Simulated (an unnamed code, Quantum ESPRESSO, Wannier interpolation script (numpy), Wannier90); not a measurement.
# InBi: intrinsic spin Hall effect, part 2 of 2

Aim: the intrinsic spin Hall conductivity of InBi and its change with filling.

unnamed code; PBE, plane waves, spinors with spin–orbit coupling; Wannier interpolation.

So far. Step 2 (Self-consistent run): The run, held to time reversal, converged; its Fermi energy lies at 10.37 eV on this program's zero.

The database entry behind the starting cell differs from later determinations by our own check (an axis about 1.4 % long against later determinations), so it need not match the best structure at ambient conditions.

### Step 4. Interpolation on dense meshes

Level of this step: Wannier interpolation of PBE plane-wave DFT on spinors with spin-orbit coupling, PAW potentials; rigid bands, intrinsic parts (Wannier interpolation script (numpy)).

The spin Berry curvature peaks sharply where spin–orbit coupling splits states near the Fermi energy, so the sum is repeated on finer meshes, and a temperature smooths the occupation step.

A script picks the subspace from the projections, lowers the spread by a short descent, and takes spin and orbital operators from the orthonormalised projections. Pairs of states closer than 0.02 eV are damped in the spin and orbital sums (the key broadening serves the optics alone). Meshes are rounded to multiples of the Wannier mesh, and the results are averaged over the point group, which imposes its zeros and equalities. The tops of the windows are set anew from the energies on the Wannier mesh. 

berry.in

```
seed = w
model = projections
fermi_energy = 10.37051
temperature = 300
threads = 4
electrons = 16
meshes = 21 21 21  42 42 42  63 63 63
reduce_mesh = true
outer_window = -1.9 22.13
frozen_window = -1.9 12.37
subspace_iterations = 15
spread_steps = 150
start = atomic
broadening = 0.2
bands_file = bands.tsv
path = 0 0 0  0 0.5 0  0.5 0.5 0  0 0 0  0 0 0.5  0 0.5 0.5
check_window = 1.5
```

On the command line:

```
$ python berry.py berry.in
```

Numbers of over 12 decimals in the logs are rounded to 6 here.

The program printed:

```text
Wannier interpolation of Berry-phase quantities

 bands 94, functions 32, k-points 27 (3 3 3), neighbours 6
 states in the outer window: 46 to 52; frozen: 18 to 22
 subspace: Omega_I = 56.6323 A^2 after 15 iterations; least singular value of the projections 3.96e-01; spread descent 40 steps; share on the trial orbitals 0.9913
 total spread 79.8257 A^2
   n      centre (A)                     spread (A^2)
   1    0.0000    0.0000    0.0000     1.9618
   2    0.0000    0.0000    0.0000     1.9618
   3    2.4795    2.4795    0.0000     1.9618
   4    2.4795    2.4795    0.0000     1.9618
   5    0.0000    0.0000    0.0000     3.1808
   6    0.0000    0.0000    0.0000     3.1808
[...]
sums are averaged over 32 operations of the point group (16 with time reversal)
 Fermi level of the model for 16 electrons at 300 K: 10.3275 eV (-43 meV from the typed one)

 bands on the path within 1.5 eV of the Fermi level: miss against the run's own, r.m.s. 59.7 meV, largest 270 meV (1144 levels)
 model ready after 11 s

 anomalous Hall conductivity at the Fermi level (S/cm)
   mesh            T = 0: yz          zx          xy    |  T: yz          zx          xy       seconds   points summed
   21   21   21          0.0         0.0         0.0  |         0.0         0.0         0.0      13.1      9261
   42   42   42          0.0         0.0         0.0  |         0.0         0.0         0.0      10.1      7776
   63   63   63          0.0         0.0         0.0  |         0.0         0.0         0.0      25.3     19602
 mesh 21 21 21: spin Hall z:xy x:yz y:zx    1051.2     280.4     451.2; orbital    1381.0     409.3     407.6; Nernst   0.000   0.000   0.000
 mesh 42 42 42: spin Hall z:xy x:yz y:zx    1050.2     284.3     454.2; orbital    1378.9     411.2     406.3; Nernst   0.000   0.000   0.000
 mesh 63 63 63: spin Hall z:xy x:yz y:zx    1045.5     285.0     450.5; orbital    1384.5     411.2     401.9; Nernst   0.000   0.000   0.000
 largest part removed by the averaging on the shifted mesh 21 21 21 (noise of model and mesh): ahc 1, shc 66, ohc 39

 at the Fermi level, T = 300 K: states below 16.000, density of states 0.641 /eV a cell
[...]
plasma energies xx yy zz (eV):    2.424    2.424    1.954
[...]
spin Hall conductivity ((hbar/e) S/cm); rows current, columns field
   x         0.0        0.0        0.0
             0.0        0.0      285.0
             0.0     -450.5        0.0
   y         0.0        0.0     -285.0
             0.0        0.0        0.0
           450.5        0.0        0.0
   z         0.0     1045.5        0.0
         -1045.5        0.0        0.0
             0.0        0.0        0.0
 orbital (atom-centred) Hall conductivity ((hbar/e) S/cm); rows current, columns field
   x         0.0        0.0        0.0
             0.0        0.0      411.2
             0.0     -401.9        0.0
   y         0.0        0.0     -411.2
             0.0        0.0        0.0
           401.9        0.0        0.0
   z         0.0     1384.5        0.0
         -1384.5        0.0        0.0
             0.0        0.0        0.0
[...]
done after 60 s
```

Run time: 60 s. Hardware: 4 threads of Intel Xeon at 2.70GHz, shared host; peak memory 0.22 GiB; 3.4 min of CPU time.

The model misses the run's bands near the Fermi energy by more than 50 meV r.m.s. or 400 meV, so its sums are not taken as properties.

Read from the output:

```yaml
least_singular_value_of_the_projections: 0.3958
miss_along_the_path_near_the_fermi_energy_r_m_s: 0.05967 eV
miss_along_the_path_near_the_fermi_energy_largest: 0.2700 eV
```

### Step 5. A changed input

This run tests a mistake that is easy to make.

Edit berry.in of step 4 so:

```diff
@@ -6,6 +6,5 @@
 electrons = 16
-meshes = 21 21 21  42 42 42  63 63 63
+meshes = 21 21 21  42 42 42
 reduce_mesh = true
 outer_window = -1.9 22.13
-frozen_window = -1.9 12.37
 subspace_iterations = 15
@@ -14,2 +13,3 @@
 broadening = 0.2
+frozen_window = -1.9 19.41
 bands_file = bands.tsv
```

On the command line:

```
$ python berry.py berry.in
```

The program printed:

```text
Wannier interpolation of Berry-phase quantities

 bands 94, functions 32, k-points 27 (3 3 3), neighbours 6
 states in the outer window: 46 to 52; frozen: 34 to 40
 Error: more frozen states than functions at some k-point
```

Wall time 1.6 s (4 threads); peak memory 0.17 GiB.

The run ended with an error.

The program's message: “Error: more frozen states than functions at some k-point”

The change that led to it: frozen_window = "-1.9 19.41".

Every frozen state needs a function of its own, and at some k-point this window holds more states than there are functions. The top of the frozen window has to come down.

### Step 6. Another try

This run tests a mistake that is easy to make.

input.yaml

```yaml
crystal:
  lattice:
    - [4.9589, 0.0, 0.0]
    - [0.0, 4.9589, 0.0]
    - [0.0, 0.0, 4.8396]
  atoms:
    - { symbol: In, position: [0.0, 0.0, 0.0] }
    - { symbol: In, position: [0.5, 0.5, 0.0] }
    - { symbol: Bi, position: [0.0, 0.5, 0.3918] }
    - { symbol: Bi, position: [0.5, 0.0, 0.6082] }
kpoints:
  mp_grid: { grid: [4, 4, 4] }
scf:
  occupations: { method: fermi_dirac, width: 0.05 }
  n_extra_bands: 18
  max_iter: 120
hamiltonian:
  xc: pbe
magnetization:
  noncollinear: true
  spin_orbit: true
checkpoint:
  read: ck
output:
  wannier:
    kmesh: [2, 2, 2]
    projections:
      - { species: In, l: s, shell: 5 }
      - { species: In, l: p, shell: 5 }
      - { species: Bi, l: s, shell: 6 }
      - { species: Bi, l: p, shell: 6 }
    seedname: w
    disentanglement:
      window: [-1.9, 22.49]
      frozen_window: [-1.9, 12.37]
      conv_tol: 1.0e-07
      mix: 0.5
    minimise: true
    conv_tol: 1.0e-05
    max_iter: 1500
    write_tb: true
```

On the command line:

```
$ dft run input.yaml --threads 4 --pin off --max-ram 9216MiB --backend cpu --events-out ev --progress --plain --runs-dir out
```

The program printed:

```text
[...]
Crystal: 4 atoms, lattice volume = 119.009 Å³
Basis set: ecut = 420 eV, 2325 PW (Γ)
Bands: 74, of which v1, the nominal top of the filled ones, is band 56 counted from 1 (55 counted from 0)
Symmetry: 16 space group operations + 16 with time reversal
[...]
k-points: 18 of 64
Projection manifold: j_resolved (fully-relativistic pseudo-atomic orbitals)
[...]
SCF iter   3: F=-36076.408981 eV  HF=-36076.408981 eV  |F-HF|=9.41e-9  |Δ(HF+E_count)|=   1.89e-8  Δρ=3.75e-6  dr2=9.61e-9  dr2_m=0.00e0 (ungated)  ethr=7.12e-11  |M|=0.00e0 ∫|m|=0.00e0 μB  |m|>n=0.0e0 m-floor=0.0e0 τ_xc=0.0e0  ⟨swp⟩=1.0  Hψ=1743  notcnv=0
SCF 1 converged in 3 iterations: F = -36076.408981 eV  dr2 = 9.61e-9
[...]
SCF converged after 3 iterations
Magnetization: |M| = 0.0000 μB,  M = (+0.0000, +0.0000, +0.0000) μB
Absolute magnetization: 0.0000 μB (∫|m|)
  site 0: m = (+0.0000, +0.0000, +0.0000) μB, |m| = 0.0000 μB  (R = 1.29 Å)
  site 1: m = (+0.0000, +0.0000, +0.0000) μB, |m| = 0.0000 μB  (R = 1.29 Å)
  site 2: m = (+0.0000, +0.0000, +0.0000) μB, |m| = 0.0000 μB  (R = 1.29 Å)
  site 3: m = (+0.0000, +0.0000, +0.0000) μB, |m| = 0.0000 μB  (R = 1.29 Å)
Free energy (F): -36076.408981 eV
[...]
Internal energy: -36076.391087 eV  (E = F + TS)
E sigma→0 (E₀):  -36076.400034 eV
Entropy (-TS):   -0.017895 eV (-4.474 meV/atom)
Fermi energy:    10.370503 eV
[...]
--- Band table (eV; the first three rows and the last of 18) ---
  k-point 0: bands = [... 52 lower, 7.9809, 7.9809, 10.6585, 10.6585, 10.9933, 10.9933, 12.0139, 12.0139, ... 14 higher]
  k-point 1: bands = [... 52 lower, 9.1782, 9.1782, 10.3691, 10.3691, 10.8022, 10.8022, 10.9768, 10.9768, ... 14 higher]
  k-point 2: bands = [... 52 lower, 8.9795, 8.9795, 9.1693, 9.1693, 9.5845, 9.5845, 11.3086, 11.3086, ... 14 higher]
  k-point 17: bands = [... 52 lower, 6.7233, 6.7233, 6.7233, 6.7233, 13.9590, 13.9590, 13.9590, 13.9590, ... 14 higher]
[...]
WARN: <dir> by an estimate from the overlaps, the levels of the selected subspace lie 0.069 eV from the frozen bands on average, midway between mesh points. Up to 0.02 eV counts as a good interpolation. More projections, another frozen window or a finer output.wannier.kmesh can bring them closer
[...]
```

Run time: 36 s. Hardware: 4 threads; peak memory 1.2 GiB; 2 min of CPU time.

The run finished. A setting was moved off its sound value on purpose, so it serves as a test and not as the result.

The fault put into the input: a mesh of two points an axis.

Two points an axis resolve hoppings to the nearest cells alone, so the interpolation fails between the points. The mesh has to be finer.

### Step 7. What came out

| Item | Value |
| --- | --- |
| Hall conductivities | none obtained |

What this shows: No Hall value is taken from this chain: the model missed its limits, as told above.

[Logs and program files are shortened in this print: banners, set-up blocks, solver, clock and traceback lines can be left out without a mark of their own.]

[Logs are printed without paths, hosts, clocks, repeated set-up lines and the standing remarks that a program may print on its own settings, such as how far it seeks lower states.]

[Hosts, paths, dates, database ids (printed as entryN), source tags and the programs' standing remarks are cut or masked in the printed files.]

[Where a cell is said to come from a database of computed structures, the database is the Materials Project.]

[Lattice constants of own cells that a recipe calls measured were typed without a cited source.]

[This study's Quantum ESPRESSO runs used version 7.5.]
